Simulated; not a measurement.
## Charge state +1 of O_C in SiC (P6_3mc)

Aim: the structure, spin and electronic states of O_C in SiC (P6_3mc) with charge +1. The model is a cell of 108 host atoms with 1 C taken out and 1 O put in.

Calculated with an electronic-structure code; plane-wave PAW DFT, r2SCAN; relaxation and single points of a defect supercell at fixed charge in a uniform background.

### Step 1. Set-up

The cell holds 108 atoms: 54 Si, 53 C and 1 O. Cell: a = 9.236 Å, b = 9.236 Å, c = 15.108 Å, α = 90.0°, β = 90.0°, γ = 120.0°. It derives from SiC (space group P6_3mc). Nearest the centre at fractional (0.556, 0.444, 0.542): O59 at 0.00 Å, Si89 at 1.89 Å, Si53 at 1.89 Å, Si101 at 1.89 Å, Si51 at 1.89 Å, C23 at 3.08 Å, C47 at 3.08 Å, C11 at 3.08 Å. The cell carries charge +1.

Known beforehand: the electronic dielectric constant, (7.09, 7.09, 7.35), and the static one, (10.43, 10.43, 10.95), computed on the host (DFPT, PBEsol, on the r2SCAN cell), and a cell off the functional's own equilibrium shifts the ionic part.

The cell's shortest repeat is 9.2 Å.

The total moment is held at 1 μB.

### Step 2. Relaxing the atoms, r2SCAN

Each atom starts 0.05 Å or so off its site in a random direction: a symmetric start keeps its symmetry, and would miss off-centre moves and Jahn–Teller distortions. Forces are taken at one point at (¼, ¼, ¼). The cell holds 1 electron fewer than the neutral one, with a uniform background that keeps it neutral on the whole. The electron count is odd, so at least one spin is unpaired; this run locks the moment at 1 μB.

qp1_M1.relax/input.yaml

```yaml
crystal:
  lattice:
    - [3.07866498, 0.0, 0.0]
    - [-1.53933249, 2.66620208, 0.0]
    - [0.0, 0.0, 15.1078644]
  atoms:
    - { symbol: Si, position: [0.33333333, 0.66666667, 0.8329854] }
    - { symbol: Si, position: [0.66666667, 0.33333333, 0.3329854] }
    - { symbol: Si, position: [0.66666667, 0.33333333, 0.66650102] }
    - { symbol: Si, position: [0.33333333, 0.66666667, 0.16650102] }
    - { symbol: Si, position: [0.0, 0.0, 0.49972248] }
    - { symbol: Si, position: [0.0, 0.0, 0.99972248] }
    - { symbol: C, position: [0.0, 0.0, 0.87436694] }
    - { symbol: C, position: [0.0, 0.0, 0.37436694] }
    - { symbol: C, position: [0.33333333, 0.66666667, 0.70799668] }
    - { symbol: C, position: [0.66666667, 0.33333333, 0.20799668] }
    - { symbol: C, position: [0.66666667, 0.33333333, 0.54152848] }
    - { symbol: C, position: [0.33333333, 0.66666667, 0.04152848] }
  supercell: [3, 3, 1]
  defects: [{ substitution: { at: 58, symbol: O } }]
total_charge: 1
basis:
  ecutwfc: 500
  xc_grid: 2
hamiltonian:
  xc: r2scan
  pseudopotentials: { kind: paw, paw: { folder: soft_1 } }
kpoints:
  mp_grid: { grid: [1, 1, 1], shift: [0.25, 0.25, 0.25] }
magnetization:
  spin_polarized: true
  initial_magnetization: 1
  spin_locking: { lock_magnetization: hard }
scf:
  occupations: { method: fixed }
  max_iter: 80
output:
  forces: true
  charged_corrections:
    epsilon: [7.09, 7.09, 7.35]
    static_epsilon: [10.43, 10.43, 10.95]
relax:
  f_tol: 0.02
  max_steps: 80
  random_displacement: { amplitude: 0.05, seed: 8010 }
checkpoint:
  write: "../qp1_M1.relax.run"
  compress: false
  write_wavefunctions: true
  write_every: 100000
```

The run is started by

```bash
> dft run input.yaml --threads 4 --pin off --max-ram 15073MiB --backend cpu --events-out ev --progress --plain --runs-dir out
```

Numbers of over 12 decimals in the logs are rounded to 6 here.

Output:

```text
[... repeated set-up lines and file paths are left out, and long positions are rounded to six places ...]
Warning: This run holds its total moment fixed (magnetization.spin_locking.lock_magnetization: hard) and mixes its density by anderson or broyden (scf.mixing.algorithm, typed or taken by auto). [...]
Engine: dft, x86_64-unknown-linux-gnu
Pseudopotentials: kind: paw
Pseudopotential: Si, paw, valence charge 4, recommended cutoff 500 eV (meta_gga), soft_1/Si.paw
Pseudopotential: C, paw, valence charge 4, recommended cutoff 500 eV (meta_gga), soft_1/C.paw
Pseudopotential: O, paw, valence charge 6, recommended cutoff 500 eV (meta_gga), soft_1/O.paw
Functional definition: r2SCAN
  parameter k0 = 0.174
  parameter k1 = 0.065
  parameter a1 = 4.9479
  exchange = r2scan_x(k0 = k0, k1 = k1, a1 = a1)
  correlation = r2scan_c
Crystal: 108 atoms, lattice volume = 1116.095 Å³
Basis set: ecut = 500 eV, 28399 PW (Γ), exchange–correlation on 144×144×240 points (8 copies of the dense FFT grid, shifted against one another)
Bands: 325, of which v1, the nominal top of the filled ones, is band 217 counted from 1 (216 counted from 0)
Symmetry: 1 space group operations
k-points: 1
Non-local potential: Si, projectors of the file, l = 0: 2, l = 1: 2, l = 2: 1
Non-local potential: C, projectors of the file, l = 0: 2, l = 1: 2, l = 2: 1
Non-local potential: O, projectors of the file, l = 0: 2, l = 1: 2, l = 2: 1
PAW form: soft (Blöchl's): semilocal exchange-correlation on the pseudo side does not see the compensation charge
PAW frozen core: Si, regenerated for the run's functional (the file was generated under x = pbe(κ = 0.804, μ = 0.219515), c = pbe(β = 0.066725))
PAW frozen core: C, regenerated for the run's functional (the file was generated under x = pbe(κ = 0.804, μ = 0.219515), c = pbe(β = 0.066725))
PAW frozen core: O, regenerated for the run's functional (the file was generated under x = pbe(κ = 0.804, μ = 0.219515), c = pbe(β = 0.066725))
PAW one-centre angular grid: Si, 302 points (default); XC on 160 Gauss nodes
PAW one-centre angular grid: C, 302 points (default); XC on 219 of its mesh's 2255 points in the sphere
PAW one-centre angular grid: O, 302 points (default); XC on 160 Gauss nodes
Initial density: superposition of atomic densities (chi_scale 0.1, normalization cell, long waves kept (reshape's long-wave potential 0.70 eV rms))
Starting moments: Σ|m| = 1 μB on 108 of 108 sites
Initial wavefunctions: pseudopotential atomic-orbital guess
Functional: x = r2scan, c = r2scan; τ floored in thin density (d = 2e-4 eV/Å³)
SCF iter   1: F=—  HF=-48545.934937 eV  |F-HF|=—  |Δ(HF+E_count)|=         —  Δρ=7.48e-2 (↑7.43e-2 ↓7.48e-2)  dr2=3.53e2  dr2_τ=7.65e0  dr2_m=8.49e-3  M=1.000 μB ∫|m|=1.004 μB  β_m=1.20  ethr=3.10e-3  ⟨swp⟩=5.0  Hψ=2214  notcnv=0  defer=208
preconditioner: auto → Resta (q_TF=auto, 2.330 Å⁻¹)  ε∞=3.8  [insulator: Δε(μ)=0.048 eV  Ē_g=13.747 eV  n_scr=244 (ndim 8)  ℏωp=23.1 eV  f_vac=0.000  ε∞_Penn≈3.8]
spin=Collinear: Resta preconditioning applied to the charge; magnetization (m = ρ↑ − ρ↓) channel mixes plain (no charge-response kernel on spin).
SCF iter   2: F=—  HF=-48477.830919 eV  |F-HF|=—  |Δ(HF+E_count)|=    6.81e1  Δρ=4.25e-2 (↑4.24e-2 ↓4.25e-2)  dr2=1.11e2  dr2_τ=4.53e-1  dr2_m=8.19e-3  M=1.000 μB ∫|m|=1.089 μB  β_m=1.20  ethr=3.10e-3  ⟨swp⟩=3.0  Hψ=1320  notcnv=0  defer=209  κ⁻¹=1.0e0(r=1)
SCF iter   3: F=—  HF=-48456.240873 eV  |F-HF|=—  |Δ(HF+E_count)|=    2.16e1  Δρ=1.70e-2 (↑1.70e-2 ↓1.68e-2)  dr2=9.96e0  dr2_τ=5.60e-2  dr2_m=1.14e-2  M=1.000 μB ∫|m|=1.313 μB  β_m=1.20  ethr=3.10e-3  ⟨swp⟩=5.0  Hψ=1125  notcnv=0  defer=209  κ⁻¹=6.5e-2(r=2)
SCF iter   4: F=—  HF=-48456.880704 eV  |F-HF|=—  |Δ(HF+E_count)|=   6.40e-1  Δρ=1.10e-2 (↑1.10e-2 ↓1.10e-2)  dr2=3.32e0  dr2_τ=1.68e-2  dr2_m=8.15e-4  M=1.000 μB ∫|m|=1.183 μB  β_m=1.20  ethr=2.30e-3  ⟨swp⟩=3.0  Hψ=1107  notcnv=0  defer=213  κ⁻¹=5.3e-3(r=3)
SCF iter   5: F=—  HF=-48457.290820 eV  |F-HF|=—  |Δ(HF+E_count)|=   4.10e-1  Δρ=3.10e-3 (↑3.05e-3 ↓3.10e-3)  dr2=3.32e-1  dr2_τ=2.34e-3  dr2_m=1.68e-3  M=1.000 μB ∫|m|=1.169 μB  β_m=1.20  ethr=7.67e-4  ⟨swp⟩=3.5  Hψ=885  notcnv=0  defer=213  κ⁻¹=6.8e-4(r=4)
SCF iter   6: F=—  HF=-48457.338667 eV  |F-HF|=—  |Δ(HF+E_count)|=   4.78e-2  Δρ=1.10e-3 (↑1.10e-3 ↓1.10e-3)  dr2=4.28e-2  dr2_τ=3.22e-4  dr2_m=2.43e-4  M=1.000 μB ∫|m|=1.160 μB  β_m=1.20  ethr=7.66e-5  ⟨swp⟩=4.0  Hψ=943  notcnv=0  defer=213  κ⁻¹=2.7e-4(r=5)
SCF iter   7: F=—  HF=-48457.342695 eV  |F-HF|=—  |Δ(HF+E_count)|=   4.03e-3  Δρ=5.21e-4 (↑5.21e-4 ↓5.15e-4)  dr2=8.00e-3  dr2_τ=5.83e-5  dr2_m=3.37e-5  M=1.000 μB ∫|m|=1.147 μB  β_m=1.20  ethr=9.89e-6  ⟨swp⟩=4.0  Hψ=886  notcnv=0  defer=213  κ⁻¹=1.9e-5(r=6)
SCF iter   8: F=—  HF=-48457.343841 eV  |F-HF|=—  |Δ(HF+E_count)|=   1.15e-3  Δρ=3.03e-4 (↑2.99e-4 ↓3.03e-4)  dr2=2.23e-3  dr2_τ=1.77e-5  dr2_m=1.90e-5  M=1.000 μB ∫|m|=1.143 μB  β_m=1.20  ethr=1.85e-6  ⟨swp⟩=2.5  Hψ=1089  notcnv=0  defer=213  κ⁻¹=7.4e-6(r=7)
SCF iter   9: F=—  HF=-48457.344735 eV  |F-HF|=—  |Δ(HF+E_count)|=   8.94e-4  Δρ=1.07e-4 (↑1.05e-4 ↓1.07e-4)  dr2=3.31e-4  dr2_τ=2.16e-6  dr2_m=2.76e-6  M=1.000 μB ∫|m|=1.143 μB  β_m=1.20  ethr=5.16e-7  ⟨swp⟩=3.0  Hψ=865  notcnv=0  defer=213  κ⁻¹=1.2e-6(r=8)
SCF iter  10: F=—  HF=-48457.344872 eV  |F-HF|=—  |Δ(HF+E_count)|=   1.37e-4  Δρ=3.14e-5 (↑3.14e-5 ↓3.12e-5)  dr2=3.61e-5  dr2_τ=2.42e-7  dr2_m=6.83e-7  M=1.000 μB ∫|m|=1.144 μB  β_m=1.20  ethr=7.63e-8  ⟨swp⟩=3.0  Hψ=876  notcnv=0  defer=213  κ⁻¹=6.0e-7(r=8)
SCF iter  11: F=—  HF=-48457.344886 eV  |F-HF|=—  |Δ(HF+E_count)|=   1.34e-5  Δρ=1.54e-5 (↑1.52e-5 ↓1.54e-5)  dr2=7.64e-6  dr2_τ=3.89e-8  dr2_m=4.56e-8  M=1.000 μB ∫|m|=1.144 μB  β_m=1.20  ethr=2.31e-9  ⟨swp⟩=4.5  Hψ=1846  notcnv=0  κ⁻¹=8.0e-7(r=8)
SCF iter  12: F=-48457.344886 eV  HF=-48457.344886 eV  |F-HF|=6.23e-8  |Δ(HF+E_count)|=   2.95e-8  Δρ=7.38e-6 (↑7.30e-6 ↓7.38e-6)  dr2=1.61e-6  dr2_τ=1.00e-8  dr2_m=3.58e-8  M=1.000 μB ∫|m|=1.144 μB  ethr=1.76e-9  ⟨swp⟩=4.0  Hψ=1526  notcnv=0
SCF 1 converged in 12 iterations: F = -48457.344886 eV  dr2 = 1.61e-6
  greatest PAW one-centre occupation: 0.903 electrons in one spin orbital (limit 2), on the O atom at site 58 (counted from 0), in its partial waves of l = 0
relax step   1: F+E_penalty+E_count = -48457.34488593 eV  Δ(F+E_penalty+E_count) = +0.000e0 eV  max|allowed force component| = 2.938e0 eV/Å  Δτ_max = 0.0000 Å  (12 SCF iters, dr2 threshold 1.00e-5 eV, accepted)
[... the SCF cycles and remarks between the steps are left out from here to the last step ...]
[...]
SCF iter   6: F=—  HF=-48461.795779 eV  |F-HF|=—  |Δ(HF+E_count)|=   4.72e-4  Δρ=2.12e-5 (↑2.05e-5 ↓2.12e-5)  dr2=1.12e-5  dr2_τ=8.64e-8  dr2_m=1.00e-7  M=1.000 μB ∫|m|=1.202 μB  β_m=1.20  ethr=1.18e-8  ⟨swp⟩=2.0  Hψ=846  notcnv=0  defer=208  κ⁻¹=1.9e-4(r=5)
SCF iter   7: F=—  HF=-48461.795784 eV  |F-HF|=—  |Δ(HF+E_count)|=   5.30e-6  Δρ=6.23e-6 (↑6.13e-6 ↓6.23e-6)  dr2=1.19e-6  dr2_τ=7.98e-9  dr2_m=3.26e-8  M=1.000 μB ∫|m|=1.201 μB  β_m=1.20  ethr=2.60e-9  ⟨swp⟩=2.0  Hψ=874  notcnv=0  defer=208  κ⁻¹=3.6e-5(r=6)
SCF iter   8: F=—  HF=-48461.795785 eV  |F-HF|=—  |Δ(HF+E_count)|=   8.27e-7  Δρ=3.21e-6 (↑3.16e-6 ↓3.21e-6)  dr2=2.53e-7  dr2_τ=1.78e-9  dr2_m=2.92e-9  M=1.000 μB ∫|m|=1.201 μB  β_m=1.20  ethr=2.74e-10  ⟨swp⟩=2.0  Hψ=875  notcnv=0  defer=208  κ⁻¹=5.1e-6(r=7)
SCF iter   9: F=—  HF=-48461.795785 eV  |F-HF|=—  |Δ(HF+E_count)|=   1.79e-7  Δρ=1.72e-6 (↑1.72e-6 ↓1.65e-6)  dr2=7.09e-8  dr2_τ=4.77e-10  dr2_m=9.60e-10  M=1.000 μB ∫|m|=1.201 μB  β_m=1.20  ethr=2.31e-11  ⟨swp⟩=4.0  Hψ=1843  notcnv=0  κ⁻¹=8.7e-7(r=8)
SCF iter  10: F=—  HF=-48461.795785 eV  |F-HF|=—  |Δ(HF+E_count)|=   7.49e-8  Δρ=6.14e-7 (↑6.10e-7 ↓6.14e-7)  dr2=9.78e-9  dr2_τ=7.79e-11  dr2_m=4.55e-10  M=1.000 μB ∫|m|=1.201 μB  β_m=1.20  ethr=1.64e-11  ⟨swp⟩=3.5  Hψ=1497  notcnv=0  κ⁻¹=4.8e-7(r=8)
SCF iter  11: F=-48461.795785 eV  HF=-48461.795785 eV  |F-HF|=1.31e-10  |Δ(HF+E_count)|=   4.29e-9  Δρ=2.31e-7 (↑2.15e-7 ↓2.31e-7)  dr2=1.88e-9  dr2_τ=7.74e-12  dr2_m=5.69e-11  M=1.000 μB ∫|m|=1.201 μB  ethr=2.26e-12  ⟨swp⟩=3.0  Hψ=1408  notcnv=0
SCF 9 converged in 11 iterations: F = -48461.795785 eV  dr2 = 1.88e-9
relax step   9: F+E_penalty+E_count = -48461.79578519 eV  Δ(F+E_penalty+E_count) = -1.041e-3 eV  max|allowed force component| = 7.679e-3 eV/Å  Δτ_max = 0.0063 Å  (11 SCF iters, accepted)
NSCF: frozen V_eff on 1 k-points
the band table was solved once a step of the walk had ended and its energy, with any forces and stress, was formed, with the checks that follow a solve (3487 applications of the Hamiltonian). They found nothing against the state; [...]
iter 1 solved again at ethr=1.00e-12 eV; its pass at ethr=3.10e-3 eV (dr2=1.88e-9 eV) is discarded
SCF iter   1: F=—  HF=-48461.795785 eV  |F-HF|=—  |Δ(HF+E_count)|=         —  Δρ=2.32e-7 (↑2.16e-7 ↓2.32e-7)  dr2=1.88e-9  dr2_τ=7.78e-12  dr2_m=5.63e-11  M=1.000 μB ∫|m|=1.201 μB  β_m=1.20  ethr=1.00e-12  ⟨swp⟩=2.5  Hψ=2337  notcnv=0
SCF iter   2: F=-48461.795785 eV  HF=-48461.795785 eV  |F-HF|=2.47e-10  |Δ(HF+E_count)|=  7.28e-12  Δρ=1.58e-7 (↑1.56e-7 ↓1.58e-7)  dr2=9.65e-10  dr2_τ=3.48e-12  dr2_m=3.34e-12  M=1.000 μB ∫|m|=1.201 μB  ethr=1.00e-12  ⟨swp⟩=2.5  Hψ=1045  notcnv=0
SCF 10 converged in 2 iterations: F = -48461.795785 eV  dr2 = 9.65e-10
NSCF: frozen V_eff on 1 k-points
the band table was solved once a step of the walk had ended and its energy, with any forces and stress, was formed, with the checks that follow a solve (2093 applications of the Hamiltonian). They found nothing against the state; [...]
SCF converged after 2 iterations
Stability not checked: this state was not tested for a lower state beside it, because the mixer in use, unlike msr1, does not test its closes by its own steps (another_mixer; see scf.mixing.algorithm and scf.lower_state_search)
Magnetization: 1.0000 μB (217.0000 up, 216.0000 down)
Absolute magnetization: 1.2045 μB (∫|ρ↑−ρ↓|, with the PAW one-centre terms)
Spin contamination: 0.0056 ħ² per cell (⟨S²⟩ above its minimum at these occupations)
Per-site moments (μB) at R_I (Å): [(0.000650959, 0.774972), (0.000783054, 0.773093), (0.0034653, 0.773847), [... 105 left out ...]
Free energy (F): -48461.795785 eV
Harris-Foulkes:  -48461.795785 eV  (|F-HF|=2.47e-10)
Internal energy: -48461.795785 eV  (E = F + TS)
E sigma→0 (E₀):  -48461.795785 eV
Fermi energy:    11.330200 (↑ 11.330200, ↓ 9.116889) eV
--- Per-component energies (eV) ---
  E_band       = 1336.364774
  E_kinetic    = 7275.542786
  E_local      = -5439.522280  (includes V_loc(G=0)·N_el)
  E_nonlocal   = 2403.395957
  E_hartree    = 1862.198417
  E_xc         = -5491.487195
  E_vxc        = -6385.972299  (∫ρ·V_xc dr)
  E_paw        = -33536.079633  (= ΣΔE_a)
  E_vpaw       = -540.342311  (= ΣTr[D̂ρ^β])
  E_aug_tail   = 0.001063  (compensation charges beyond the density's cutoff)
  E_vtau       = 298.864938  (kinetic-family band-sum trace: ∫τ·v_τ [+ j·A + Jᵃ·Aᵃ] dr)
  E_ewald      = -15530.372557
  E_core_change = -5.472344  (= ΣΔE_core)
  E_smearing   = -0.000000  (= −TS)
  E_closure    = 0.000000  (closes the sum)
  E_deformation_potential = 18.060120  (in the stress; not in F)
  Σ components = -48461.795785   (vs F -48461.795785, Δ=0.00e0)
--- Forces (eV/Å), atoms counted from 1 ---
  atom   1  Si     0.00179204    -0.00079711    -0.00024556
  atom   2  Si    -0.00250070     0.00108696     0.00246199
  [... 8 atoms left out ...]
  atom  11  C      0.00022751     0.00275038    -0.00251105
  [... 11 atoms left out ...]
  atom  23  C      0.00189714     0.00047000    -0.00273142
  [... 23 atoms left out ...]
  atom  47  C     -0.00170253    -0.00024012    -0.00224507
  [... 3 atoms left out ...]
  atom  51  Si     0.00015012     0.00020399    -0.00193074
  [... 1 atom left out ...]
  atom  53  Si    -0.00766653    -0.00380412    -0.00114087
  [... 5 atoms left out ...]
  atom  59  O     -0.00099429    -0.00212035    -0.00621711
  [... 11 atoms left out ...]
  atom  71  C     -0.00025882    -0.00286287    -0.00283946
  [... 17 atoms left out ...]
  atom  89  Si     0.00116822     0.00068688    -0.00156583
  [... 11 atoms left out ...]
  atom 101  Si     0.00038509     0.00741762    -0.00124169
  [... 5 atoms left out ...]
  atom 107  C     -0.00245875    -0.00276136    -0.00238059
  [... 1 atom left out ...]
  max |Σ_I F_I| component: 6.71e-2 eV/Å
--- Charged-cell corrections in eV (Makov–Payne, q = +1.000 e, ε = [10.430, 10.430, 10.950]) ---
  F (periodic)     = -48461.795785  (uncorrected; the corrections below are reported, never added to it)
  E_corr1          = +0.166523  (monopole, q²α_M/2ε̄L, of the cell on which ε is isotropic)
  F Makov-Payne    = -48461.629262  (F + E_corr1; no measured alignment; for a localised charge, not one spread in a band: unchecked)
  no potential alignment in this run, which stands beside a crystal: run the host's input off dft write-host-input, and read the two finished runs by dft place-levels (neither reads a slab, a wire or a sheet, whose cell leaves a vacuum)
--- Band table (eV) ---
  k-point 0 ↑: bands = ["-12.7485", "-6.4094", "-6.1346", "-5.9726", [... 317 left out ...] "18.0824", "18.1049", "18.1360", "18.1770"]
  k-point 0 ↓: bands = ["-12.6729", "-6.3954", "-6.1199", "-5.9606", [... 317 left out ...] "18.0962", "18.1196", "18.1504", "18.1975"]
--- Relaxed structure (9 steps of the walk, 8 accepted, 0 SCFs on fresh bases) ---
  F+E_penalty+E_count = -48461.79578519 eV   max|allowed force component| = 7.679e-3 eV/Å
  atoms:
    - { symbol: Si, position: [0.111565, 0.221280, 0.833388] }
    - { symbol: Si, position: [0.221248, 0.110390, 0.331714] }
    [... 8 atoms left out ...]
    - { symbol: C, position: [0.224800, 0.113279, 0.541567] }
    [... 11 atoms left out ...]
    - { symbol: C, position: [0.224860, 0.445112, 0.541607] }
    [... 23 atoms left out ...]
    - { symbol: C, position: [0.554640, 0.113215, 0.541576] }
    [... 3 atoms left out ...]
    - { symbol: Si, position: [0.556611, 0.443271, 0.687517] }
    [... 1 atom left out ...]
    - { symbol: Si, position: [0.324694, 0.329740, 0.495690] }
    [... 5 atoms left out ...]
    - { symbol: O, position: [0.554584, 0.445517, 0.526084] }
    [... 11 atoms left out ...]
    - { symbol: C, position: [0.554952, 0.775203, 0.541597] }
    [... 17 atoms left out ...]
    - { symbol: Si, position: [0.670329, 0.329653, 0.496398] }
    [... 11 atoms left out ...]
    - { symbol: Si, position: [0.670270, 0.675312, 0.495663] }
    [... 5 atoms left out ...]
    - { symbol: C, position: [0.886771, 0.775279, 0.541586] }
    [... 1 atom left out ...]
```

The job ended after 4.9 min (4 threads of Intel Xeon Platinum 8488C (Sapphire Rapids), shared host; peak memory 5.4 GiB; 19 min of CPU time).

Step by step:

```csv
step,energy less that of the first step (eV),largest force component (eV/Å)
1,0.0000,2.9378
2,-3.2869,1.2399
3,-4.2892,0.6638
4,-4.4242,0.2638
5,-4.4351,0.1259
6,-4.4466,0.1508
7,-4.4499,0.0723
8,-4.4221,0.2561
9,-4.4509,0.0077
```

Relaxation step 8 was tried and not accepted.

The atoms that moved most (Å, from the sites as typed, ahead of the random displacement, the mean shift of all atoms taken out):

```csv
atom,dx,dy,dz,length
Si51,0.013,-0.008,0.319,0.319
O59,-0.016,0.010,-0.232,0.233
Si101,-0.009,0.071,-0.060,0.093
Si53,-0.065,-0.027,-0.059,0.092
Si89,0.049,-0.028,-0.049,0.074
C45,0.001,-0.036,0.020,0.041
C93,0.032,0.017,0.020,0.041
Si37,0.005,-0.011,0.033,0.035
```

The largest force component ends at 0.0077 eV/Å, within the tolerance of 0.02 eV/Å. The energy fell by 4.45 eV, counted from the randomly displaced start.

Neighbours of O59 at the end:

```csv
atom,distance (Å)
Si101,1.895
Si53,1.895
Si89,1.906
Si51,2.439
C92,2.908
C104,2.910
C56,2.911
Si50,2.946
```

[end of part 1 of 2]

[Logs are printed without paths, hosts, clocks, repeated set-up lines and the standing remarks that a program may print on its own settings, such as how far it seeks lower states.]

[Hosts, paths, dates, database ids (printed as entryN), source tags and the programs' standing remarks are cut or masked in the printed files.]

[A defect's name tells the site on which it was built; relaxed atoms can leave that site.]

[For some hosts the program warned that the k-mesh of the response run may be too coarse for force constants and the static dielectric constant; such warnings are not shown here.]
